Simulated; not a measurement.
# Bilayer T-TaS2: surface electronic structure, part 3 of 3

Wanted: the bands by layer, the work function or ionisation potential, and valence spectra of bilayer T-TaS2. The plain 1×1 cell leaves out the charge-density wave that the real sheet forms. Spin–orbit coupling is left out of the bands unless a step names it.

DFT, LDA, plane-wave PAW, default files, scalar-relativistic.

So far, work function, upper face (eV): step 3 (relaxing the atoms) 5.36; step 4 (bands by layer) 5.36.

## 5. Before relaxation (continued)

Maxima picked by a test of local sharpness, so broad peaks and shoulders can be missing; peaks within 0.45 eV of a curve's cut are left out. Valence peaks, by row:

```csv
photon energy (eV),binding energy (eV),height (% of the maximum within 13 eV),main shell,its share (%)
100,12.95,67.25,S 3s,91.12
100,5,71.95,S 3p,80.85
100,3.85,100,S 3p,76.38
100,2.6,76.49,S 3p,89.38
100,0.45,23.12,S 3p,50.38
1487,12.95,100,S 3s,85.52
1487,5.05,52.69,Ta 5d,58.76
1487,3.85,84.52,Ta 5d,67
1487,2.6,39.74,S 3p,48.76
1487,0.4,36.23,Ta 5d,87.77
5415,12.95,100,S 3s,85.32
5415,5.05,39.37,Ta 5d,73.14
5415,3.85,64.69,Ta 5d,81.41
5415,2.6,24.24,Ta 5d,63.69
5415,0.4,31.85,Ta 5d,92.85
```

From the Fermi level. Planar mean, electrostatic potential against z:

```csv
z (Å),"planar mean, electrostatic potential (eV)"
0,5.31
1,5.31
2,5.31
3,5.31
4,5.31
5,5.30
6,4.92
7,-2.98
8,-7.17
9,-16.1
10,-7.12
11,-3.43
12,4.85
13,2.20
14,-7.35
15,-12.7
16,-8.53
17,-6.55
18,3.99
19,5.26
20,5.31
21,5.31
22,5.31
23,5.31
24,5.31
```

Spectra as before, but with a recipe of its own (widths, and in some runs the light), which changes peak heights and what is resolved: Gaussian 0.45 eV, Lorentzian 0.05 eV plus 0.05 times the binding energy, linear light, analyser at 10°, emission 0° from the normal, Fermi edge at 300 K; some photon energies differ too.

Levels are drawn here with a half width of 0.2 eV, so heights of A(k,E) don't compare between steps with other widths.

Side by side:

```csv
quantity,this run,base run,difference
"work function, upper face (eV)",5.3136,5.3621,-0.0485
"work function, lower face (eV)",5.3136,5.3621,-0.0485
DOS at the Fermi level (states/eV/cell),3.1714,2.6944,0.477
```

One result that differs is the work function, upper face, 5.31 eV against 5.36 eV.

## 6. Other settings: hamiltonian.hubbard

This step: DFT, LDA, plane-wave PAW, default files, scalar-relativistic; changed: hamiltonian.hubbard = {"sites": [{"species": "Ta", "l": "d", "u_eff": 8.0}], "double_counting": "fll"}.

Some settings are changed to see whether the read-outs move.

input.yaml

```yaml
crystal:
  lattice:
    - [3.2550490405, -3.0e-10, 0.0]
    - [-1.62752452, 2.8189551597, 0.0]
    - [0.0, 0.0, 24.3797108301]
  atoms:
    - { symbol: S, position: [0.3333333333, 0.6666666667, 0.6804592873] }
    - { symbol: Ta, position: [0.6666666667, 0.3333333333, 0.6170298502] }
    - { symbol: S, position: [0.0, 0.0, 0.5538581543] }
    - { symbol: S, position: [0.6666666667, 0.3333333333, 0.4461418457] }
    - { symbol: Ta, position: [0.0, 0.0, 0.3829701498] }
    - { symbol: S, position: [0.3333333333, 0.6666666667, 0.3195407127] }
kpoints:
  mp_grid: { grid: [12, 12, 1] }
scf:
  occupations: { method: fermi_dirac, width: 0.05 }
  n_extra_bands: 8
hamiltonian:
  xc: lda
  pseudopotentials: { kind: paw }
  hubbard: { sites: [{ species: Ta, l: d, u_eff: 8.0 }], double_counting: fll }
output:
  forces: true
  write_potential: true
  volumetric_format: []
  dos:
    projected: true
    de: 0.05
    e_range: [-30, 12]
    method: { smearing: { sigma: 0.15, scheme: gaussian } }
```

On the command line:

```bash
> dft run input.yaml --threads 2 --pin off --max-ram 4096MiB --backend cpu --events-out ev --progress --plain --runs-dir out
```

It took 7.6 s on 2 threads of Intel Xeon Platinum 8259CL at 2.50GHz (Skylake/Cascade Lake), shared host; peak memory 0.6 GiB.

Numbers from this step:

```
free energy                                    : -22830.8265 eV
energy at zero smearing                        : -22830.8163 eV
smearing term TS                               : 0.02041 eV
Fermi energy                                   : 3.043 eV
share of occupied states in no projected shell : 0.0125 of the occupied states in the window
DOS at the Fermi level                         : 2.51 states/eV/cell
work function, upper face                      : 5.044 eV
work function, lower face                      : 5.044 eV
```

Maxima picked by a test of local sharpness, so broad peaks and shoulders can be missing; peaks within 0.45 eV of a curve's cut are left out. Valence peaks, by row:

```csv
photon energy (eV),binding energy (eV),height (% of the maximum within 13 eV),main shell,its share (%)
60,13.35,64.78,S 3s,71.46
60,5.6,66.9,S 3p,58.29
60,4.95,62.87,S 3p,52.09
60,4.15,100,Ta 5d,48.97
60,2.9,60.64,S 3p,71.73
60,0.15,36.95,Ta 5d,82.33
600,13.35,111.8,S 3s,86.8
600,5.6,71.73,S 3p,65.81
600,4.95,65.37,S 3p,61.04
600,4.15,100,S 3p,57.18
600,2.9,68.18,S 3p,77.54
600,0.2,30.65,Ta 5d,72.41
1487,13.35,123.9,S 3s,80.51
1487,5.6,62.51,Ta 5d,52.43
1487,4.95,61.33,Ta 5d,59.31
1487,3.95,100,Ta 5d,66.23
1487,2.9,50.1,S 3p,51.32
1487,0.15,44.34,Ta 5d,89.74
8048,13.35,136.3,S 3s,81.78
8048,5.6,46.21,Ta 5d,66.16
8048,4.9,46.42,Ta 5d,73.25
8048,3.95,76.94,Ta 5d,80.3
8048,2.9,30.67,Ta 5d,60.41
8048,0.15,39.38,Ta 5d,94.24
```

Spectra as before, but with a recipe of its own (widths, and in some runs the light), which changes peak heights and what is resolved: Gaussian 0.2 eV, Lorentzian 0.05 eV plus 0.03 times the binding energy, unpolarised light, analyser at 60°, emission 30° from the normal, Fermi edge at 300 K; some photon energies differ too.

Side by side:

```csv
quantity,this run,base run,difference
"work function, upper face (eV)",5.0443,5.3621,-0.318
"work function, lower face (eV)",5.0443,5.3621,-0.318
DOS at the Fermi level (states/eV/cell),2.51,2.6944,-0.184
```

The two runs differ clearly in the work function, upper face: 5.04 eV against 5.36 eV.

The work function move by 0.32 eV at most against the base run.

## 7. Outcome

```json
{"work function": "5.36 eV"}
```

In words: The Fermi level of bilayer T-TaS2 lies 5.36 eV below the vacuum. At 1486.7 eV the valence spectrum has its highest listed peaks within 13 eV at 2.5 eV (mixed, S 3p leading), 3.7 eV (Ta 5d), 4.7 eV (Ta 5d), 5.3 eV (Ta 5d) and 6.0 eV (Ta 5d), and the deeper S 3s line at 13.1 eV is higher still. The shell named is the one with most of the intensity, cross sections included, not always the one with most states there. With the starting cell and positions, the work function moves from 5.36 to 5.31 eV. The run has no spin polarisation and ends without a clear gap; magnetic or distorted states weren't searched for. The structure comes from a computed Materials Project entry, not from a measurement. This material forms a charge-density wave below an ordering temperature, which the 1×1 cell can't hold. Small or evenly spaced maxima in the DOS and spectra can be ripples of the k-mesh. Spin–orbit coupling is left out, which matters for the heavy atoms here.

[Logs are printed without paths, hosts, clocks, repeated set-up lines and the standing remarks that a program may print on its own settings, such as how far it seeks lower states.]

[Hosts, paths, dates, database ids (printed as entryN), source tags and the programs' standing remarks are cut or masked in the printed files.]

[Maps of the electrostatic potential energy from the program leave out the sawtooth potential of an applied field or a dipole correction, so their vacuum need not be flat; work functions include it.]
